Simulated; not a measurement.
# Simulated XPS, UPS and emission spectra of NaNO3, part 3 of 5

Aim: the valence spectrum of NaNO3 from He I to hard X-rays, and which orbitals make each feature.

unnamed code; DFT, LDA, plane-wave PAW, default files, scalar-relativistic (the session's first sound run).

So far. Step 3 (With r²SCAN): At this level the gap is 3.44 eV on the path. Step 4 (With PBEsol): At this level the gap is 2.88 eV on the path.

## (5) Another set of PAW files

This step: DFT, LDA, plane-wave PAW, JTH files, scalar-relativistic (unnamed code).

Other PAW files test how much hangs on the potentials.

The input, input.yaml:

```yaml
crystal:
  lattice:
    - [2.5034634126, 1.4453752752, 2.8604419262]
    - [-2.5034634126, 1.4453752752, 2.8604419262]
    - [0.0, -2.8907505503, 2.8604419262]
  atoms:
    - { symbol: Na, position: [0.0, 0.0, 0.0] }
    - { symbol: O, position: [0.75143174, 0.24856826, 0.5] }
    - { symbol: O, position: [0.24856826, 0.5, 0.75143174] }
    - { symbol: O, position: [0.5, 0.75143174, 0.24856826] }
    - { symbol: "N", position: [0.5, 0.5, 0.5] }
kpoints:
  mp_grid: { grid: [6, 6, 6] }
  band_path:
    path:
      - [[0.0, 0.0, 0.0], [0.5, 0.5, 0.5], [0.663116, 0.336884, 0.5]]
      - [[0.5, -0.336884, 0.336884], [0.5, 0.0, 0.0], [0.0, 0.0, 0.0], [0.418442, -0.418442, 0.0]]
      - [[0.581558, 0.0, 0.418442], [0.5, 0.0, 0.5], [0.0, 0.0, 0.0]]
    npoints: 12
scf:
  occupations: { method: fermi_dirac, width: 0.02 }
  n_extra_bands: 14
hamiltonian:
  xc: lda
  pseudopotentials: { kind: paw, source: jth }
output:
  forces: true
  stress: true
  dos:
    projected: true
    de: 0.05
    e_range: [-36, 12]
    nscf_kmesh: { grid: [12, 12, 12] }
  fatbands: true
```

The run is started by

```bash
$ dft run input.yaml --threads 2 --pin off --max-ram 4096MiB --backend cpu --events-out ev --progress --plain --runs-dir out
```

Output:

```text
Warning: <dir> the checks of this Na dataset prove no rule for summing its radial tables, as where they were carried onto another mesh than they were made on, and Gregory's rule is taken, under which a leading mesh point left out moves its sums only by what lay on the interval it spanned. That does not make them correct, and they differ from Quantum ESPRESSO's on this file; a re-export a fraction of a mesh step off can move them. hamiltonian.pseudopotentials.radial_quadrature: simpson_from_first_knot sums it by `pw.x`'s rule; on a PAW file no value gives `pw.x`'s numbers. What more to know: hamiltonian.pseudopotentials.radial_quadrature, in the input reference
Warning: <dir> the checks of this O dataset prove no rule for summing its radial tables, as where they were carried onto another mesh than they were made on, and Gregory's rule is taken, under which a leading mesh point left out moves its sums only by what lay on the interval it spanned. That does not make them correct, and they differ from Quantum ESPRESSO's on this file; a re-export a fraction of a mesh step off can move them. hamiltonian.pseudopotentials.radial_quadrature: simpson_from_first_knot sums it by `pw.x`'s rule; on a PAW file no value gives `pw.x`'s numbers. What more to know: hamiltonian.pseudopotentials.radial_quadrature, in the input reference
Warning: <dir> the checks of this N dataset prove no rule for summing its radial tables, as where they were carried onto another mesh than they were made on, and Gregory's rule is taken, under which a leading mesh point left out moves its sums only by what lay on the interval it spanned. That does not make them correct, and they differ from Quantum ESPRESSO's on this file; a re-export a fraction of a mesh step off can move them. hamiltonian.pseudopotentials.radial_quadrature: simpson_from_first_knot sums it by `pw.x`'s rule; on a PAW file no value gives `pw.x`'s numbers. What more to know: hamiltonian.pseudopotentials.radial_quadrature, in the input reference
[...]
Crystal: 5 atoms, lattice volume = 62.102 Å³
Basis set: ecut = 1440 eV, 7715 PW (Γ)
Bands: 30, of which v1, the nominal top of the filled ones, is band 16 counted from 1 (15 counted from 0)
Symmetry: 6 space group operations
[...]
k-points: 32 of 216 (time reversal used)
[...]
SCF iter   1: F=—  HF=-3505.650688 eV  |F-HF|=—  |Δ(HF+E_count)|=         —  Δρ=1.33e-1  dr2=1.16e1  ethr=3.10e-3  ⟨swp⟩=7.9  Hψ=6417  notcnv=0  defer=46
[...]
SCF iter   8: F=-3501.065457 eV  HF=-3501.065457 eV  |F-HF|=2.43e-8  |Δ(HF+E_count)|=   3.30e-8  Δρ=8.74e-6  dr2=3.16e-8  ethr=3.13e-10  ⟨swp⟩=15.0  Hψ=7468  notcnv=0
SCF 1 converged in 8 iterations: F = -3501.065457 eV  dr2 = 3.16e-8
[...]
SCF converged after 8 iterations
Free energy (F): -3501.065457 eV
[...]
Internal energy: -3501.065457 eV  (E = F + TS)
E sigma→0 (E₀):  -3501.065457 eV
Fermi energy:    3.097277 eV
[...]
--- Forces (eV/Å), atoms counted from 1 ---
  atom   1  Na    -0.00000000     0.00000000     0.00000000
  atom   2  O     -0.76001712    -0.00000000     0.00000000
  atom   3  O      0.38000856     0.65819413    -0.00000000
  atom   4  O      0.38000856    -0.65819413     0.00000000
  atom   5  N     -0.00000000     0.00000000     0.00000000
  max |Σ_I F_I| component: 1.02e-16 eV/Å
--- Stress (GPa, compression-positive) ---
       -5.040129       0.000000       0.000000
        0.000000      -5.040129       0.000000
        0.000000       0.000000      -1.681299
  P = ⅓ Tr σ = -3.9205 GPa (-39.205 kbar)
--- Band table (eV; the first three rows and the last of 32) ---
  k-point 0: bands = [... 12 lower, -0.4181, -0.0395, -0.0395, 1.3029, 5.5258, 6.9195, 12.3164, 12.4123, ... 10 higher]
  k-point 1: bands = [... 12 lower, -0.3831, -0.1821, -0.0013, 1.3881, 5.4565, 7.3748, 11.5750, 12.1239, ... 10 higher]
  k-point 2: bands = [... 12 lower, -0.5763, -0.2654, 0.1351, 1.5557, 5.3750, 8.3488, 10.9536, 11.3220, ... 10 higher]
  k-point 31: bands = [... 12 lower, -0.1667, 0.3603, 0.3603, 1.0770, 4.4399, 10.3797, 12.0454, 12.0454, ... 10 higher]
```

It took 94 s on 2 threads of Arm Neoverse V2, shared host; peak memory 1.2 GiB; 3.1 min of CPU time.

Numbers from this step:

* free energy: -3501.0655 eV
* Fermi energy: 3.097 eV
* pressure: -3.921 GPa
* gap on the k-mesh: 2.743 eV
* share of occupied states in no projected shell: 0.0047 of the occupied states in the window
* gap on the path: 2.744 eV
* least direct gap on the path: 3.363 eV
* valence top on path: -0.0011 eV

Electronic bands along the path, in eV, zero at the valence-band maximum; v1 is the highest filled band, c1 the lowest empty one:

| point | v4 | v3 | v2 | v1 | c1 | c2 |
| --- | --- | --- | --- | --- | --- | --- |
| Γ | -2.12 | -1.74 | -1.74 | -0.39 | 3.83 | 5.22 |
| halfway | -1.87 | -1.85 | -1.10 | -0.52 | 3.07 | 6.87 |
| T | -1.86 | -1.34 | -1.34 | -0.62 | 2.74 | 8.68 |
| halfway | -1.95 | -1.43 | -1.34 | -0.51 | 2.86 | 8.79 |
| H2 | -2.14 | -1.66 | -1.36 | -0.28 | 3.13 | 8.82 |
| jump to H0 | -2.14 | -1.66 | -1.36 | -0.28 | 3.13 | 8.82 |
| halfway | -2.27 | -2.12 | -1.43 | 0.00 | 3.59 | 7.96 |
| L | -2.31 | -2.01 | -1.48 | -0.06 | 3.65 | 7.30 |
| halfway | -2.20 | -1.92 | -1.64 | -0.22 | 3.71 | 6.14 |
| Γ | -2.12 | -1.74 | -1.74 | -0.39 | 3.83 | 5.22 |
| halfway | -2.12 | -2.06 | -1.71 | -0.09 | 3.77 | 6.59 |
| S0 | -2.32 | -2.19 | -1.23 | -0.03 | 3.47 | 8.42 |
| jump to S2 | -2.32 | -2.19 | -1.23 | -0.03 | 3.47 | 8.42 |
| halfway | -2.33 | -2.19 | -1.17 | -0.04 | 3.42 | 8.54 |
| F | -2.33 | -2.19 | -1.15 | -0.05 | 3.41 | 8.57 |
| halfway | -2.11 | -2.04 | -1.38 | -0.24 | 3.49 | 6.70 |
| Γ | -2.12 | -1.74 | -1.74 | -0.39 | 3.83 | 5.22 |

Of the projections kept (Na s, Na p, O s, O p, N s, N p, not projected), the largest for each band there; the rest of the weight can lie on other orbitals:

| point | v4 | v3 | v2 | v1 | c1 | c2 |
| --- | --- | --- | --- | --- | --- | --- |
| Γ | O p 0.99 | O p 0.99 | O p 0.99 | O p 0.99 | O p 0.61 | Na s 0.65 |
| T | O p 0.98 | O p 0.99 | O p 0.99 | O p 0.98 | O p 0.49 | Na p 0.33 |
| H2 | O p 0.95 | O p 0.97 | O p 0.98 | O p 0.99 | O p 0.53 | O p 0.31 |
| H0 | O p 0.95 | O p 0.97 | O p 0.98 | O p 0.99 | O p 0.53 | O p 0.31 |
| L | O p 0.98 | O p 0.98 | O p 0.96 | O p 0.99 | O p 0.59 | Na p 0.61 |
| Γ | O p 0.99 | O p 0.99 | O p 0.99 | O p 0.99 | O p 0.61 | Na s 0.65 |

The electronic bands as a text plot (rows in eV, shown from -8.0 to 5.2 only; labels by their first letter):

```
    4.9 |                                +
    4.4 |
    3.8 |++                 +++++++++++++++++++++++          ++++
    3.3 |  ++++         ++++                       ++++++++++
    2.7 |      +++++++++
    2.2 |
    1.6 |
    1.1 |
    0.5 |
    0.0 |               **************       ***************
   -0.6 |***************              *******               *****
   -1.1 |   **************                        **********
   -1.7 |*****************************************          *****
   -2.2 |********     *******************************************
   -2.8 |                   ********           ****
   -3.3 |
   -3.9 |
   -4.4 |
   -5.0 |
   -5.5 |
   -6.1 |
   -6.6 |
   -7.2 |********************************************************
   -7.7 | *******         **************   *********************
         Γ          T  H|H       L       Γ         S|SF         Γ
```

The DOS has structure finer than the step of the table below, so its rows give means over 2 eV, whole bins alone (the curve runs from -27.0 to 13.3 eV). Peaks (eV: height): total -25.5: 20, -20.9: 32.1, -19.9: 30.0, -7.1: 18.7; O 2p -7.1: 10.1, -2.2: 11.2, -1.4: 4.43, -0.1: 9.09; O 2s -25.5: 7.21, -19.9: 16.3, -9.1: 4.10, -7.1: 5.00; N 2p -19.9: 9.83, -7.9: 2.79, -7.1: 3.02, 13.1: 1.64; Na 3p -25.5: 1.08, 9.0: 1.17, 9.7: 1.000, 13.1: 1.04.

Table of DOS by E, zero at the valence-band maximum; means over each step; 7 of 8 lines; values in states/eV/cell:

| E (eV) | total | O 2p | O 2s | N 2p | Na 3p | N 2s | Na 3s |
| --- | --- | --- | --- | --- | --- | --- | --- |
| -22 | 0 | 0 | 0 | 0 | 0 | 0 | 0 |
| -20 | 5.00 | 0.124 | 1.15 | 0.690 | 0.0223 | 0.00101 | 0.00882 |
| -18 | 0 | 0 | 0 | 0 | 0 | 0 | 0 |
| -16 | 0 | 0 | 0 | 0 | 0 | 0 | 0 |
| -14 | 0 | 0 | 0 | 0 | 0 | 0 | 0 |
| -12 | 0 | 0 | 0 | 0 | 0 | 0 | 0 |
| -10 | 0.916 | 0.325 | 0.393 | 0.00553 | 0.0605 | 0.108 | 0.0187 |
| -8 | 2.83 | 1.39 | 0.510 | 0.830 | 0.0457 | 0.0107 | 0.0232 |
| -6 | 0.251 | 0.135 | 0.0659 | 0.0416 | 0.00565 | 9.8e-6 | 5.8e-4 |
| -4 | 0 | 0 | 0 | 0 | 0 | 0 | 0 |
| -2 | 3.99 | 3.84 | 0.0166 | 0.00884 | 0.0583 | 5.4e-4 | 0.0338 |
| 0 | 1.01 | 0.994 | 2.2e-4 | 8.9e-4 | 0.00397 | 8.2e-6 | 0.00357 |
| 2 | 0.0528 | 0.0259 | 3.2e-4 | 0.0208 | 0.00146 | 0 | 0.00325 |
| 4 | 0.947 | 0.531 | 0.00475 | 0.366 | 0.0198 | 3.6e-5 | 0.0129 |
| 6 | 0.229 | 0.0203 | 0.0563 | 0.00260 | 0.0751 | 0.00738 | 0.0603 |
| 8 | 1.01 | 0.175 | 0.140 | 0.0164 | 0.379 | 0.123 | 0.112 |
| 10 | 2.48 | 0.357 | 0.0991 | 0.110 | 0.641 | 0.221 | 0.423 |
| 12 | 1.58 | 0.241 | 0.0599 | 0.208 | 0.324 | 0.0657 | 0.0669 |

Side by side:

| quantity | this run | base run | difference |
| --- | --- | --- | --- |
| gap on the path (eV) | 2.7443 | 2.7759 | -0.0316 |
| least direct gap on the path (eV) | 3.3629 | 3.3914 | -0.0285 |
| gap on the k-mesh (eV) | 2.7432 | 2.7745 | -0.0313 |

One result that differs is the gap on the path, 2.74 eV against 2.78 eV.

The gap on the path, least direct gap on the path and gap on the k-mesh move by 0.03 eV at most against the base run, so this change doesn't matter for them.

(Part 3 of 5 ends here.)

[Logs are printed without paths, hosts, clocks, repeated set-up lines and the standing remarks that a program may print on its own settings, such as how far it seeks lower states.]

[Hosts, paths, dates, database ids (printed as entryN), source tags and the programs' standing remarks are cut or masked in the printed files.]

[Maps of the electrostatic potential energy from the unnamed code leave out the sawtooth potential of an applied field or a dipole correction, so their vacuum need not be flat; work functions include it.]

[Peak lists hold at most the 14 tallest peaks of each spectrum; further lines can be left out.]
